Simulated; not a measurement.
# V_O-V_Sn in SnO2 (P4_2/mnm), charge 0, part 2 of 2

Aim: the structure, spin and electronic states of V_O-V_Sn in SnO2 (P4_2/mnm) with charge 0. The model is a cell of 72 host atoms with 1 O and 1 Sn taken out.

Plane-wave PAW DFT, r2SCAN; relaxation and single points of a defect supercell.

So far: The structure; Geometry, r2SCAN.

## 3. Single point

Level of this step: plane-wave PAW DFT, r2SCAN; single point of a neutral defect supercell on the structure relaxed with r2SCAN; PAW set soft_1.

The relaxed structure is kept and the sampling changed to a 2×2×2 shifted mesh. This run also reports how far each state near the gap is spread, and the spin density at the nuclei.

The sampling is now a 2×2×2 shifted mesh.

The input, q0_M2.point/input.yaml:

```yaml
crystal:
  checkpoint: "../q0_M2.relax.run"
  host: checkpoint
basis:
  ecutwfc: 500
  xc_grid: 2
hamiltonian:
  xc: r2scan
  pseudopotentials: { kind: paw, paw: { folder: soft_1 } }
kpoints:
  mp_grid: { grid: [2, 2, 2], shift: [0.5, 0.5, 0.5] }
magnetization:
  spin_polarized: true
  initial_magnetization: 2
  spin_locking: { lock_magnetization: hard }
scf:
  occupations: { method: fermi_dirac, width: 0.01 }
  max_iter: 100
output:
  forces: true
  eigenvalues: true
  charged_corrections:
    epsilon: [4.6, 4.6, 4.91]
    static_epsilon: [13.48, 13.48, 10.42]
    defect_position: [0.326486, 0.673514, 0.5]
  eigenstates: { localisation: true }
  populations: true
  efg: {}
  band_densities: [{ bands: [v1, v1] }, { bands: [c1, c1] }]
  write_density: true
  write_potential: true
  volumetric_format: npy
checkpoint:
  read: "../q0_M2.relax.run"
  write: "../q0_M2.point.run"
  compress: false
  write_wavefunctions: false
  write_every: 100000
```

The run is started by

```console
$ dft run input.yaml --threads 4 --pin off --max-ram 15073MiB --backend cpu --events-out ev --progress --plain --runs-dir out
```

Numbers of over 12 decimals in the logs are rounded to 6 here.

The log of the run:

```text
[...]
crystal.checkpoint: the structure is that of <dir>, a `relax` run, at its step 19: its result, under r2scan at a charge of 0 e; 70 atoms read, 0 with a starting moment; crystal.structure_sha256 for this input is
Sn: output.efg is read without spin–orbit coupling, which moves field gradients at and beside such atoms by some per cent and up to a factor of two; PAW files take it under magnetization.noncollinear and magnetization.spin_orbit
[...]
Crystal: 70 atoms, lattice volume = 869.415 Å³
Basis set: ecut = 500 eV, 22119 PW (Γ), exchange–correlation on 144×144×144 points (8 copies of the dense FFT grid, shifted against one another)
Bands: 373, of which v1, the nominal top of the filled ones, is band 302 counted from 1 (301 counted from 0)
Symmetry: 1 space group operations
[...]
k-points: 4 of 8 (time reversal used)
[...]
Stability of the state it starts from, as read at its close in the collinear treatment: not read, because the mixer in use, unlike msr1, does not test its closes by its own steps (another_mixer); its run was given moments
Starting moments: Σ|m| = 2 μB on 70 of 70 sites; this step starts from the density that it was given
[...]
SCF iter  10: F=-165613.215156 eV  HF=-165613.215156 eV  |F-HF|=1.15e-8  |Δ(HF+E_count)|=   4.19e-8  Δρ=1.12e-6 (↑1.11e-6 ↓1.12e-6)  dr2=2.87e-8  dr2_τ=4.70e-10  dr2_m=3.89e-10  M=2.000 μB ∫|m|=2.266 μB  ethr=1.66e-11  ⟨swp⟩=12.2  Hψ=20459  notcnv=0
SCF 1 converged in 10 iterations: F = -165613.215156 eV  dr2 = 2.87e-8
[...]
this state was not tested for a lower state beside it, because the mixer in use, unlike msr1, does not test its closes by its own steps (another_mixer; see scf.mixing.algorithm and scf.lower_state_search)
SCF converged after 10 iterations
Magnetization: 2.0000 μB (303.0000 up, 301.0000 down)
Absolute magnetization: 2.2695 μB (∫|ρ↑−ρ↓|, with the PAW one-centre terms)
[...]
Per-site moments (μB) at R_I (Å): [(-0.000142149, 0.841479), (-0.000119681, 0.848503), (0.075726, 0.850606), [... 67 left out ...]
Free energy (F): -165613.215156 eV
[...]
Internal energy: -165613.215156 eV  (E = F + TS)
E sigma→0 (E₀):  -165613.215156 eV
Fermi energy:    8.989516 (↑ 9.729454, ↓ 8.989516) eV
[...]
--- Forces (eV/Å), atoms counted from 1 ---
  atom   1  Sn     0.01223259     0.00162909     0.00170202
  atom   2  Sn     0.00130769     0.00113045     0.00044188
  [... 16 atoms left out ...]
  atom  19  Sn    -0.00704850    -0.02299780     0.00352675
  [... 6 atoms left out ...]
  atom  26  O      0.01696528    -0.01585532     0.00236354
  atom  27  O     -0.00656690     0.00020047    -0.01224298
  atom  28  O     -0.00805048    -0.00762133     0.01001748
  atom  29  Sn     0.01669336    -0.00321511     0.00091352
  [... 2 atoms left out ...]
  atom  32  O     -0.00354477    -0.00394045     0.00629052
  atom  33  O      0.00810384     0.01362216    -0.00639707
  atom  34  O      0.00458545     0.00798540     0.00848022
  [... 25 atoms left out ...]
  atom  60  Sn    -0.00851946     0.00481219     0.00163570
  [... 5 atoms left out ...]
  atom  66  Sn    -0.00425081     0.00854304    -0.00299101
  [... 4 atoms left out ...]
  max |Σ_I F_I| component: 2.81e-3 eV/Å
--- PAW observables at the nuclei: V_zz in 10²¹ V/m², potentials from the cell's mean, atoms counted from 1 ---
  [... 36 lines on atoms farther from the defect left out ...]
  atom  19  Sn V_zz =   -10.685266   η = 0.1318   by run symmetry: allowed
            electrostatic potential = -8174.738093 V   contact ρ = 1310747.611848 e/Å³   contact ρ_s (e/Å³): all electrons -0.851999, valence -0.816567
  [... 12 lines on atoms farther from the defect left out ...]
  atom  26  O  V_zz =    +8.360612   η = 0.9304   by run symmetry: allowed
[...]
atom  27  O  V_zz =   +19.161778   η = 0.7039   by run symmetry: allowed
[...]
atom  28  O  V_zz =   +10.393011   η = 0.6280   by run symmetry: allowed
[...]
atom  29  Sn V_zz =   -10.643249   η = 0.1272   by run symmetry: allowed
[...]
atom  32  O  V_zz =   -10.556050   η = 0.1673   by run symmetry: allowed
[...]
atom  33  O  V_zz =   +10.379192   η = 0.6273   by run symmetry: allowed
[...]
atom  34  O  V_zz =   +19.125002   η = 0.7066   by run symmetry: allowed
[...]
atom  60  Sn V_zz =   +15.572056   η = 0.0611   by run symmetry: allowed
[...]
atom  66  Sn V_zz =   +15.579000   η = 0.0618   by run symmetry: allowed
[...]
--- Band table (eV; the first three rows and the last of 8) ---
[...]
[... further k-points left out ...]
--- Löwdin populations: 70 sites ---
  site symbol       q [e]    m [muB]
     0     Sn     12.1462    -0.0021
     1     Sn     12.1432    -0.0006
  [... 16 atoms left out ...]
    18     Sn     12.1450    -0.0186
  [... 6 atoms left out ...]
    25      O      6.8260     0.0696
    26      O      6.4864     0.8610
    27      O      6.8619     0.0452
    28     Sn     12.1450    -0.0186
  [... 2 atoms left out ...]
    31      O      6.8476     0.0167
    32      O      6.8617     0.0459
    33      O      6.4871     0.8596
  [... 25 atoms left out ...]
    59     Sn     12.1447    -0.0013
  [... 5 atoms left out ...]
    65     Sn     12.1447    -0.0013
  [... 4 atoms left out ...]
  spilling = 0.005066 (of n_electrons = 604.000000)
--- Band densities, each state counted as filled ---
  window                                       electrons  max residual (eV)  cut levels
  bands: [v1, v1]                    1.000000 + 1.000000             8.3e-5           0
  bands: [c1, c1]                    1.000000 + 1.000000             8.4e-5           0
```

The job ended after 5.8 min (4 threads of Arm Neoverse V2, shared host; peak memory 7.8 GiB; 23 min of CPU time).

Under r2SCAN at a 2×2×2 shifted mesh the largest force component on this structure is 0.02 eV/Å.

States next to the filling edge at the first k-point, on the run's own zero (eigenstates.tsv). The participation number counts the atoms that a state is spread over, of 70; bands count from 0.

| spin | band | energy (eV) | occupation | participation | largest share on | share |
| --- | --- | --- | --- | --- | --- | --- |
| down | 295 | 8.055 | 1.00 | 37.6 | O26 | 0.08 |
| down | 296 | 8.252 | 1.00 | 5.1 | O33 | 0.31 |
| down | 297 | 8.318 | 1.00 | 5.1 | O28 | 0.31 |
| down | 298 | 8.407 | 1.00 | 4.8 | O26 | 0.38 |
| down | 299 | 8.666 | 1.00 | 5.5 | O33 | 0.25 |
| down | 300 | 8.669 | 1.00 | 5.1 | O26 | 0.28 |
| down | 301 | 9.297 | 0.00 | 3.4 | O34 | 0.41 |
| down | 302 | 9.349 | 0.00 | 3.5 | O27 | 0.41 |
| down | 303 | 10.933 | 0.00 | 30.9 | Sn60 | 0.09 |
| down | 304 | 11.997 | 0.00 | 32.8 | Sn60 | 0.09 |
| down | 305 | 12.637 | 0.00 | 33.2 | Sn60 | 0.09 |
| up | 297 | 8.027 | 1.00 | 41.3 | O17 | 0.03 |
| up | 298 | 8.166 | 1.00 | 6.2 | O33 | 0.27 |
| up | 299 | 8.259 | 1.00 | 5.5 | O33 | 0.30 |
| up | 300 | 8.304 | 1.00 | 5.2 | O26 | 0.35 |
| up | 301 | 8.564 | 1.00 | 5.0 | O33 | 0.31 |
| up | 302 | 8.577 | 1.00 | 4.9 | O26 | 0.30 |
| up | 303 | 10.906 | 0.00 | 31.7 | Sn60 | 0.09 |
| up | 304 | 11.973 | 0.00 | 32.0 | Sn60 | 0.09 |
| up | 305 | 12.615 | 0.00 | 34.7 | Sn60 | 0.09 |
| up | 306 | 12.846 | 0.00 | 53.0 | Sn25 | 0.04 |
| up | 307 | 13.243 | 0.00 | 47.4 | Sn2 | 0.06 |

Under r2SCAN at the first k-point of a 2×2×2 shifted mesh, the highest filled state is spin down, spread over 5 of 70 atoms, and the lowest empty one, 0.63 eV above it, is spin down, spread over 3 of 70 atoms.

Löwdin populations of the atoms near the centre, and their excess over far atoms of the same element, which can also hold differences between inequivalent host sites (the log counts sites from 0):

```
atom  distance from the centre (Å)  electrons  excess
 O34                          2.33      6.487  -0.376
 O33                          2.34      6.862  -0.001
 O28                          2.35      6.862  -0.001
 O27                          2.35      6.486  -0.377
Sn66                          2.99     12.145   0.000
Sn60                          3.00     12.145   0.000
 O26                          3.11      6.826  -0.037
Sn29                          3.33     12.145   0.000
```

The largest moments in the atoms' spheres: O27 0.74, O34 0.74, O67 0.08, O3 0.08, O26 0.06, O33 0.04 μB.

Contact couplings A = (2/3) μ0 ge μB gN μN ρs / (2S h), for each element's most abundant magnetic isotope:

```csv
atom,isotope,distance from the centre (Å),contact spin density (e/Å³),A (MHz)
Sn25,119Sn,3.94,-1.03,128.0
Sn48,119Sn,3.92,-1.03,128.0
Sn29,119Sn,3.33,-0.855,106.2
Sn19,119Sn,3.35,-0.852,105.8
O27,17O,2.35,0.802,-36.0
O34,17O,2.33,0.800,-35.9
Sn8,119Sn,4.61,-0.216,26.8
Sn14,119Sn,4.60,-0.215,26.7
Sn54,119Sn,5.32,-0.154,19.1
Sn30,119Sn,3.83,-0.152,18.9
```

Spin density in the ab plane at fractional z = 0.500, through the centre, with atoms of Sn and O within 0.45 Å of it.

Values in units of 1e-2 e/Å³, 13 rows by 16 columns, each cell a mean:
```
 0.8  4.6  3.6  0.1 -0.1  0.0  0.0  0.0  0.0 -0.2  0.0  0.0  0.0  0.0  0.0  0.0
 1.9  8.0  3.2  0.0  0.0  0.0  0.0  0.0  0.0 -0.2  0.0  0.0  0.0  0.0  0.0  0.1
 0.2  0.4  0.1  0.0  0.0  0.0  0.0  0.0  0.0  0.0  0.0  0.0  0.0  0.0  0.0  0.0
 0.0  0.0  0.0  0.0  0.0  0.0  0.0  0.0  0.0  0.0  0.0  0.0  0.0  0.0  0.0  0.0
 0.0  0.0  0.0  0.0  0.0  0.0  0.0  0.0  0.0  0.0  0.0  0.0  0.0  0.0  0.3  0.2
 0.0  0.0  0.0  0.0  0.0  0.0  0.0  0.0  0.0  0.0  0.0  0.0  0.0  0.2  0.3  0.1
 0.0  0.0  0.0  0.0  0.0  0.0  0.0  0.0  0.0  0.0  0.0  0.0  0.0  0.0  0.0  0.0
 0.0 -0.3 -0.1  0.0  0.0  0.0  0.0  0.0  0.0  0.0  0.0  0.0  0.0  0.0  0.0  0.0
 0.0  0.0  0.0  0.0  0.0  0.0  0.0  0.0  0.0  0.0  0.0  0.0  0.0  0.0  0.0  0.0
 0.0  0.0  0.0  0.0  0.0  0.0  0.0  0.0  0.0  0.0  0.0  0.0  0.0  0.0  0.0  0.0
 0.0  0.0  0.0  0.0  0.0  0.0  0.1  0.1  0.0  0.0  0.0  0.0  0.0  0.0  0.1  0.0
 0.0  0.0  0.0  0.0  0.0  0.1  0.5  0.1  0.0  0.0  0.0  0.0  0.0  0.1  0.3  0.1
 0.0  0.2  0.2  0.0  0.0  0.1  0.2  0.0  0.0  0.0  0.0  0.0  0.0  0.0  0.1  0.0
```
Columns run along a (9.5 Å), rows up along b (9.5 Å). Atoms in or near the plane, at fractional coordinates: Sn at (0.25, 0.25), O at (0.09, 0.40), O at (0.40, 0.10), O at (0.09, 0.90), Sn at (0.75, 0.25), O at (0.58, 0.41), O at (0.90, 0.10), Sn at (0.75, 0.75), O at (0.60, 0.91), O at (0.90, 0.60).

Electrostatic potential energy in the ab plane at fractional z = 0.500, through the centre, with atoms of Sn and O within 0.45 Å of it. With pseudopotentials it is smooth inside the atoms' cores, unlike the true potential.

Ten even steps from '_' (-27 eV) to '@' (18 eV), each cell a mean:
```
%%**==++%%@@@@@@@@@@@@%%%%%%##==::++@@@@@@@@@@@@%%%%%%
##::____++@@@@@@@@@@@@@@%%%%++______**%%%%%%%%@@%%%%%%
%%::____==@@@@@@@@@@@@@@@@@@**..____**######%%%%%%@@@@
@@##==++%%@@@@@@@@@@@@@@@@@@@@**==++++--::--**##%%@@@@
@@@@@@@@@@@@@@@@@@@@@@@@@@@@@@@@%%**::--++--::**%%@@@@
@@@@@@@@@@@@@@@@@@@@@@@@@@@@@@@@%%++..%%@@##..++%%@@@@
@@@@@@@@@@@@@@@@@@@@@@@@@@@@@@%%%%**..++%%++::**%%@@@@
@@@@@@@@@@@@@@@@@@@@@@@@@@@@@@%%%%##==::..::++****%%@@
@@@@@@@@@@@@@@@@@@@@@@@@%%%%%%%%%%%%##********..__::##
%%%%@@@@@@@@@@@@@@@@%%%%%%%%%%%%%%%%%%%%%%%%**______++
%%%%%%@@@@@@@@@@@@@@%%%%%%%%%%%%%%@@@@@@@@@@%%--..::##
%%%%%%@@@@@@@@@@@@@@%%%%%%%%%%%%%%@@@@@@@@@@@@%%%%%%%%
%%**++**@@@@@@@@@@@@%%%%%%%%**::::**@@@@@@@@@@@@%%%%%%
##..____**@@%%%%%%%%%%%%%%%%::____::%%%%%%%%%%%%%%%%%%
##..____==%%####%%%%%%%%@@%%==____::%%######%%%%%%%%%%
%%++::--**==----++##%%%%@@@@%%**++##**==----**##%%@@@@
@@@@%%##==::====..++##%%@@@@@@@@%%**::::==::::**%%@@@@
@@@@%%##::++@@@@----##%%@@@@@@@@%%++..##@@%%..++%%@@@@
@@@@%%##----%%##::==##%%@@@@@@%%%%**..++%%**..**%%@@@@
@@@@%%%%++::....--******%%@@@@@@%%##==......==****%%@@
@@@@%%%%%%##****##==____--%%@@@@%%%%##**++****..__..##
%%%%%%%%%%%%%%%%%%--____..%%%%%%%%%%%%%%%%%%**______++
%%%%%%@@@@@@@@@@@@##::..++%%%%%%%%@@@@@@@@@@%%--..::##
%%%%%%@@@@@@@@@@@@@@%%%%%%%%%%%%%%@@@@@@@@@@@@%%%%%%%%
```
Columns run along a (9.5 Å; values clipped at the 3rd and 97th percentile), rows up along b (9.5 Å). Atoms in or near the plane, at fractional coordinates: Sn at (0.25, 0.25), O at (0.09, 0.40), O at (0.40, 0.10), O at (0.09, 0.90), Sn at (0.75, 0.25), O at (0.58, 0.41), O at (0.90, 0.10), Sn at (0.75, 0.75), O at (0.60, 0.91), O at (0.90, 0.60).

Valence density in the ab plane at fractional z = 0.500, through the centre, with atoms of Sn and O within 0.45 Å of it. It is the smooth field of the valence electrons, not physical close to the nuclei.

Ten steps, logarithmic in the rise over the least value, from '0' (0 e/Å³) to '9' (11 e/Å³), each cell a mean:
```
345541000011123565310001112
468862100000125788521000012
478863100000025787532110001
246641000000013555444421001
122210000000001223578742100
000000000000000012699962100
000000000000000012589853211
100000000000000011356544442
200000000000000001122347874
210000000000000000001258985
211000000000001111000146764
222210000000112332100123432
345531000000124665210001112
478752100000136887310000012
478853211100136886321110012
356643442110023554334321001
123346886210001222478742100
011248997311000012699962100
000147997322100012589863211
100124664455320011356544542
210012223678631001122347874
210000113688741000001258985
211100012567531111000136764
223210001233322332100023432
```
Columns run along a (9.5 Å), rows up along b (9.5 Å). Atoms in or near the plane, at fractional coordinates: Sn at (0.25, 0.25), O at (0.09, 0.40), O at (0.40, 0.10), O at (0.09, 0.90), Sn at (0.75, 0.25), O at (0.58, 0.41), O at (0.90, 0.10), Sn at (0.75, 0.75), O at (0.60, 0.91), O at (0.90, 0.60).

From the caveats of place-levels on the r2SCAN run of this state at a 2×2×2 shifted mesh, each cut to its opening words:

- charge 0 (2 μB): the far atoms show a dipole or second moment of the defect's charge, for which the correction takes or leaves out 0.364 eV: further moments aren't read, and [...]
- charge 0 (2 μB): its displacements don't fall off away from the defect: farther atoms stand 0.057 Å off the host's places
- charge 0 (2 μB): flagged: stability check not made

## 4. Results

* charge: 0
* total moment: 2.00 μB, locked in the input
* energy gained in the first finished relaxation of this state as set up: 3.09 eV, from the randomly displaced start
* largest displacement from the ideal sites: 0.28 Å
* atoms nearest to the centre: O 2.33, O 2.34, O 2.35, O 2.35, Sn 2.99, Sn 3.00 Å
* highest filled state at the first k-point: spin down, spread over 5 of 70 atoms
* lowest empty state at the first k-point: 0.63 eV above it, spin down, spread over 3 of 70 atoms
* largest moment in an atom's sphere: 0.74 μB on O27; 1 other comes within a tenth of that
* largest contact hyperfine coupling: 128 MHz (119Sn, Sn25)

At charge 0 the cell relaxes by 3.09 eV from its start (a figure that depends in part on that start) in its first finished relaxation; after the last one (r2SCAN) atoms stand up to 0.28 Å from the ideal sites; at the first k-point the highest filled state is spread over 5 of 70 atoms and the lowest empty one lies 0.63 eV above it. place-levels (r2SCAN) holds charge 0 at 2 μB (lowest) and 0 μB (0.25 eV over the lowest), and puts (+1/0) at 0.40 eV and (0/−1) at 0.43 eV above the valence top, with a gap of 1.80 eV. The energy fell by 3.091 eV from the randomly displaced start; against the sites as typed, O27 ends farthest off, by 0.28 Å, once the mean shift is taken out. Limits: r2SCAN makes the gap too small and tends to spread out bound carriers; spin–orbit coupling, which can matter with heavy atoms, is left out.

[Logs are printed without paths, hosts, clocks, repeated set-up lines and the standing remarks that a program may print on its own settings, such as how far it seeks lower states.]

[Hosts, paths, dates, database ids (printed as entryN), source tags and the programs' standing remarks are cut or masked in the printed files.]

[A defect's name tells the site on which it was built; relaxed atoms can leave that site.]

[For some hosts the program warned that the k-mesh of the response run may be too coarse for force constants and the static dielectric constant; such warnings are not shown here.]
